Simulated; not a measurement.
**Tc of ScGa3 (Pm-3m) from its phonons**

Aim: the phonon-mediated transition temperature of ScGa3 (Pm-3m) at ambient pressure, over a range of μ*. The cell shown first is a relaxed one, from steps not shown here.

Program: an electronic-structure code. Level of theory: DFT PBEsol, scalar-relativistic, plane waves, PAW. Results are calculated unless marked as measured.

**Measured values to reproduce.**

For ScGa3 (Ga-flux-grown single crystal, annealed), “Type-I superconductivity in ScGa3 and LuGa3 single crystals” (2012, arxiv:1205.6836) gives, by specific heat, magnetization and resistivity: superconducting transition temperature (zero-field critical temperature) 2.1 ± 0.2 K.

Most raw output is cut from this account.

## 1. The cell after earlier relaxation steps

Symmetry: Pm-3m, No. 221, cubic system. The conventional cell has a = 4.052 Å, b = 4.052 Å, c = 4.052 Å, α = 90.00°, β = 90.00°, γ = 90.00°. Sc has 12 Ga at 2.87 Å nearest. Nearest to Ga lie 4 Sc at 2.87 Å and 8 Ga at 2.87 Å. Farther neighbours are not listed.

## 2. Resistivity: q 3×3×3, k 9×9×9, scattering 12×12×12

The run that gives the couplings also evaluates McMillan's and Allen and Dynes's formulas and, where asked, the Eliashberg equations, over a range of μ*.

input.yaml reads:

```yaml
crystal:
  lattice:
    - [4.0522007287, 0.0, 0.0]
    - [0.0, 4.0522007287, 0.0]
    - [0.0, 0.0, 4.0522007287]
  atoms:
    - { symbol: Sc, position: [0.0, 0.0, 0.0] }
    - { symbol: Ga, position: [0.0, 0.5, 0.5] }
    - { symbol: Ga, position: [0.5, 0.0, 0.5] }
    - { symbol: Ga, position: [0.5, 0.5, 0.0] }
kpoints:
  mp_grid: { grid: [9, 9, 9] }
hamiltonian:
  xc: pbesol
scf:
  occupations: { method: methfessel_paxton, width: 0.2 }
output:
  eigenvalues: true
phonons:
  method: dfpt
  qmesh: [3, 3, 3]
  temperatures: { t_max: 1000, t_step: 50 }
  qpath:
    path:
      - [[0.0, 0.0, 0.0], [0.0, 0.5, 0.0], [0.5, 0.5, 0.0], [0.0, 0.0, 0.0], [0.5, 0.5, 0.5], [0.0, 0.5, 0.0]]
      - [[0.5, 0.5, 0.5], [0.5, 0.5, 0.0]]
    npoints: 6
  electrical_resistivity:
    mesh: [12, 12, 12]
    temperatures: [20.0, 50.0, 80.0, 100.0, 150.0, 200.0, 273.0, 300.0, 400.0, 500.0, 600.0, 800.0]
  superconductivity: { mesh: [12, 12, 12] }
```

Run with:

```bash
$ dft run input.yaml --threads 16 --pin off --max-ram 122880MiB --backend cuda --events-out ev --progress --plain --runs-dir out
```

Run time: 28 s. Hardware: 1 × NVIDIA GB200 with 16 threads of Arm Neoverse V2, shared host; peak memory 5.9 GiB.

Numbers from this step:

```
volume per atom                                                                : 16.63 Å³/atom
metallic on mesh                                                               : yes
gap on the k-mesh                                                              : 0 eV
zero-point energy                                                              : 0.1137 eV/cell
share of imaginary modes in the plain interpolation between solved wavevectors : 0
highest frequency, solved or plainly interpolated                              : 257.9 cm⁻¹
Debye temperature (second moment)                                              : 302 K
resistivity at 300 K                                                           : 10.78 μΩ cm
coupling constant λ                                                            : 0.4466
density of states at the Fermi level                                           : 0.7888 states/eV a spin and cell
log mean phonon energy ħω_log                                                  : 16.93 meV
transport coupling constant λ_tr                                               : 0.4486, 0.4486, 0.4486 (xx, yy, zz)
Drude plasma energy                                                            : 6.913, 6.913, 6.913 eV (xx, yy, zz)
resistivity times mean free path                                               : 9.609, 9.609, 9.609 × 10⁻¹⁶ Ω m² (xx, yy, zz)
second-moment phonon energy ħω₂                                                : 20.17 meV
```

An empty cell: under 1 mK by a formula, or no transition down to the floor of the Eliashberg search. Transition temperatures:

```csv
μ*,McMillan Tc (K),Allen–Dynes Tc (K),isotropic Fermi-surface Tc (K),isotropic full bandwidth Tc (K),anisotropic Fermi-surface Tc (K),anisotropic full bandwidth Tc (K),anisotropic narrow window Tc (K)
0.08,2.08,2.12,1.92,1.92,1.94,1.93,1.94
0.1,1.46,1.49,1.31,1.31,1.32,1.32,1.32
0.12,0.97,0.987,0.843,0.843,0.854,0.854,0.854
0.13,0.768,0.781,0.658,0.658,0.669,0.669,0.669
0.14,0.595,0.604,0.503,0.504,0.513,0.513,0.513
0.16,0.329,0.334,0.274,0.274,0.281,0.282,0.281
0.2,0.0626,0.0634,-,-,-,-,-
```

## 3. Coupling and resistivity: q 3×3×3, k 12×12×12, scattering 20×20×20

The next rung changes the k mesh of the density and its response; the scattering mesh, which samples the Fermi surface.

Edit input.yaml of step 2 so:

```diff
@@ -11,3 +11,3 @@
 kpoints:
-  mp_grid: { grid: [9, 9, 9] }
+  mp_grid: { grid: [12, 12, 12] }
 hamiltonian:
@@ -28,4 +28,4 @@
   electrical_resistivity:
-    mesh: [12, 12, 12]
+    mesh: [20, 20, 20]
     temperatures: [20.0, 50.0, 80.0, 100.0, 150.0, 200.0, 273.0, 300.0, 400.0, 500.0, 600.0, 800.0]
-  superconductivity: { mesh: [12, 12, 12] }
+  superconductivity: { mesh: [20, 20, 20] }
```

The job ended after 42 s (1 × NVIDIA GB200 with 16 threads; peak memory 5.9 GiB).

This step gave:

```
zero-point energy                                 : 0.1142 eV/cell
highest frequency, solved or plainly interpolated : 260.8 cm⁻¹
Debye temperature (second moment)                 : 304 K
resistivity at 300 K                              : 11.9 μΩ cm
coupling constant λ                               : 0.5441
density of states at the Fermi level              : 0.9467 states/eV a spin and cell
log mean phonon energy ħω_log                     : 16.68 meV
transport coupling constant λ_tr                  : 0.5425, 0.5425, 0.5425 (xx, yy, zz)
Drude plasma energy                               : 7.123, 7.123, 7.123 eV (xx, yy, zz)
resistivity times mean free path                  : 8.749, 8.749, 8.749 × 10⁻¹⁶ Ω m² (xx, yy, zz)
second-moment phonon energy ħω₂                   : 20.03 meV
```

Transition temperatures:

```csv
μ*,McMillan Tc (K),Allen–Dynes Tc (K),isotropic Fermi-surface Tc (K),isotropic full bandwidth Tc (K),anisotropic Fermi-surface Tc (K),anisotropic full bandwidth Tc (K),anisotropic narrow window Tc (K)
0.08,4.09,4.21,3.87,3.88,3.88,3.89,3.89
0.1,3.22,3.3,2.95,2.96,2.97,2.97,2.97
0.12,2.45,2.51,2.18,2.18,2.19,2.19,2.19
0.13,2.11,2.15,1.85,1.85,1.86,1.86,1.86
0.14,1.79,1.83,1.55,1.54,1.56,1.55,1.56
0.16,1.24,1.27,1.04,1.04,1.05,1.05,1.05
0.2,0.486,0.494,0.395,0.382,0.401,0.388,0.396
```

The Eliashberg function α²F has structure finer than the step of the table below, so its rows give means over 1 meV, whole bins alone (the curve runs from 0.127 to 32.5 meV). Peaks (meV: height): α²F 10.1: 0.154, 14.4: 0.491, 15.2: 0.521, 18.5: 0.504, 27.6: 0.52, 29.9: 0.746; α²F tr 10.1: 0.174, 14.4: 0.613, 15.2: 0.575, 18.5: 0.511, 20.0: 0.302, 27.6: 0.500, 29.9: 0.664.

Eliashberg function α²F against phonon energy; means over each step:

```csv
phonon energy (meV),α²F,α²F tr
1,2.4e-4,1.0e-4
2,0.00190,0.00106
3,0.00521,0.00385
4,0.00989,0.00800
5,0.0166,0.0137
6,0.0250,0.0220
7,0.0351,0.0346
8,0.0509,0.0521
9,0.0724,0.0758
10,0.120,0.131
11,0.0903,0.0871
12,0.0666,0.0595
13,0.0510,0.0444
14,0.201,0.236
15,0.404,0.461
16,0.258,0.274
17,0.338,0.327
18,0.410,0.397
19,0.330,0.351
20,0.236,0.251
21,0.172,0.174
22,0.00757,0.00504
23,0,0
24,0,0
25,0,0
26,0.0134,0.0109
27,0.204,0.186
28,0.353,0.340
29,0.333,0.320
30,0.680,0.610
31,0.475,0.410
```

The Eliashberg function α²F has structure finer than the step of the table below, so its rows give means over 1 meV, whole bins alone (the curve runs from 0.127 to 32.5 meV). Peaks (meV: height): α²F 10.1: 0.154, 14.4: 0.491, 15.2: 0.521, 18.5: 0.504, 27.6: 0.52, 29.9: 0.746; Sc 14.4: 0.074, 27.6: 0.445, 29.9: 0.570; Ga 10.1: 0.147, 14.4: 0.417, 15.2: 0.455, 16.9: 0.387, 18.5: 0.478, 20.0: 0.272, 30.7: 0.176.

Table of Eliashberg function α²F by phonon energy; means over each step:

```csv
phonon energy (meV),α²F,Sc,Ga
1,2.4e-4,2.8e-5,2.1e-4
2,0.00190,3.4e-4,0.00156
3,0.00521,8.9e-4,0.00430
4,0.00989,0.00166,0.00823
5,0.0166,0.00266,0.0139
6,0.0250,0.00390,0.0212
7,0.0351,0.00480,0.0304
8,0.0509,0.00544,0.0455
9,0.0724,0.00570,0.0667
10,0.120,0.00605,0.114
11,0.0903,0.00455,0.0858
12,0.0666,0.00275,0.0639
13,0.0510,0.00275,0.0483
14,0.201,0.0280,0.173
15,0.404,0.0550,0.349
16,0.258,0.0221,0.236
17,0.338,0.0168,0.321
18,0.410,0.0198,0.390
19,0.330,0.0152,0.314
20,0.236,0.0107,0.225
21,0.172,0.00438,0.168
22,0.00757,8.6e-5,0.00747
23,0,0,0
24,0,0,0
25,0,0,0
26,0.0134,0.0127,7.3e-4
27,0.204,0.178,0.0258
28,0.353,0.297,0.0559
29,0.333,0.264,0.0685
30,0.680,0.518,0.162
31,0.475,0.352,0.123
```

Anisotropic full-bandwidth solution, weighted at the Fermi level. Gaps:

```csv
mu*,T (K),mean gap (meV),5 % (meV),95 % (meV),mean Z
0.1,0.743,0.456,0.432,0.476,1.53
0.1,1.49,0.437,0.413,0.456,1.53
0.1,2.23,0.355,0.336,0.37,1.53
0.1,2.68,0.241,0.228,0.251,1.53
0.13,0.464,0.283,0.266,0.297,1.53
0.13,0.928,0.271,0.255,0.285,1.53
0.13,1.39,0.22,0.206,0.231,1.53
0.13,1.67,0.149,0.14,0.157,1.53
0.16,0.261,0.159,0.148,0.168,1.53
0.16,0.523,0.152,0.141,0.161,1.53
0.16,0.784,0.123,0.115,0.131,1.53
0.16,0.941,0.0835,0.0778,0.0886,1.53
```

dTc/da2F against phonon energy:

```csv
phonon energy (meV),dTc/da2F (K/meV)
1,-
2,5.63
3,5.10
4,4.59
5,4.15
6,3.78
7,3.47
8,3.21
9,2.97
10,2.77
11,2.59
12,2.44
13,2.29
14,2.17
15,2.05
16,1.95
17,1.86
18,1.77
19,1.69
20,1.61
21,1.54
22,1.48
23,1.42
24,1.37
25,1.31
26,1.26
27,1.22
28,1.18
29,1.14
30,1.1
31,1.07
32,1.03
```

The share of the Fermi-level states by lambda of a state:

```csv
lambda of a state,share of the Fermi-level states
0.4770,0.0016
0.4810,0
0.4860,0
0.4910,0.001
0.4960,0.0068
0.5010,0.0241
0.5060,1.0e-4
0.5110,0.0153
0.5160,0.0845
0.5200,0.014
0.5250,0.0899
0.5300,0.0609
0.5350,0.0184
0.5400,0.116
0.5450,0.0594
0.5500,0.130
0.5540,0.0951
0.5590,0.108
0.5640,0.0695
0.5690,0.0108
0.5740,0.0579
0.5790,0.0269
0.5840,0.0033
0.5890,0.0071
```

## 4. Summary of results

```
meshes                                 : q 3×3×3, k 12×12×12, scattering 20×20×20
coupling constant λ                    : 0.544
log mean phonon energy ħω_log          : 16.7 meV
Allen–Dynes Tc at μ* = 0.1             : 3.3 K
Allen–Dynes Tc at μ* = 0.13            : 2.15 K
anisotropic Eliashberg Tc at μ* = 0.1  : 2.97 K
anisotropic Eliashberg Tc at μ* = 0.13 : 1.86 K
```

**Reading.** In the last run (PBEsol, q 3×3×3, k 12×12×12, scattering 20×20×20), with λ = 0.54 and ħω_log = 16.7 meV, Tc at μ* = 0.13 is 2.1 K by McMillan's formula, 2.1 K by Allen and Dynes's and 1.9 K by the anisotropic Eliashberg equations. Allen and Dynes's formula meets the measured 2.1 K at μ* near 0.13. Raising μ* from 0.10 to 0.16 lowers the Allen–Dynes value from 3.3 to 1.3 K. The mean gap at a quarter of Tc gives 2Δ/k_B Tc = 3.53, against 3.53 in weak-coupling theory. By the run's own test λ is not converged in the fine mesh: it moves by 15 % between the two finest. The run's transport test calls it not converged in the mesh; ρ(300 K) moves by 9 % in the component that moves most. λ of these runs moves by 15 to 16 % between their two finest meshes, and Tc by more, so small gaps between the runs or to the measured value rank nothing. Over the runs, λ takes the values 0.447 and 0.544, in the order shown. μ* is a typed number, phonons are harmonic, and spin fluctuations are left out; at μ* = 0.13 McMillan's formula turns 1 % in λ into about 4.3 % in Tc.

Comparison with the measured values:

| quantity | measured | Allen–Dynes, PBEsol, q 3×3×3, fine 12×12×12 | Eliashberg, PBEsol, q 3×3×3, fine 12×12×12 | Allen–Dynes, PBEsol, q 3×3×3, fine 20×20×20 | Eliashberg, PBEsol, q 3×3×3, fine 20×20×20 |
| --- | --- | --- | --- | --- | --- |
| superconducting transition temperature (μ* = 0.13) (kelvin) | 2.1 | 0.78 (-62.8 %) | 0.67 (-68.1 %) | 2.15 (+2.4 %) | 1.86 (-11.4 %) |

Measured values from arxiv:1205.6836 (2012).

Verdict: For the superconducting transition temperature, of the levels listed nearest comes Allen–Dynes, PBEsol, q 3×3×3, fine 20×20×20 (+2.4 %, good agreement) and farthest Eliashberg, PBEsol, q 3×3×3, fine 12×12×12 (-68.1 %, a clear miss). Limits of convergence are named above.

[Logs are printed without paths, hosts, clocks, repeated set-up lines and the standing remarks that a program may print on its own settings, such as how far it seeks lower states.]

[Hosts, paths, dates, database ids (printed as entryN), source tags and the programs' standing remarks are cut or masked in the printed files.]
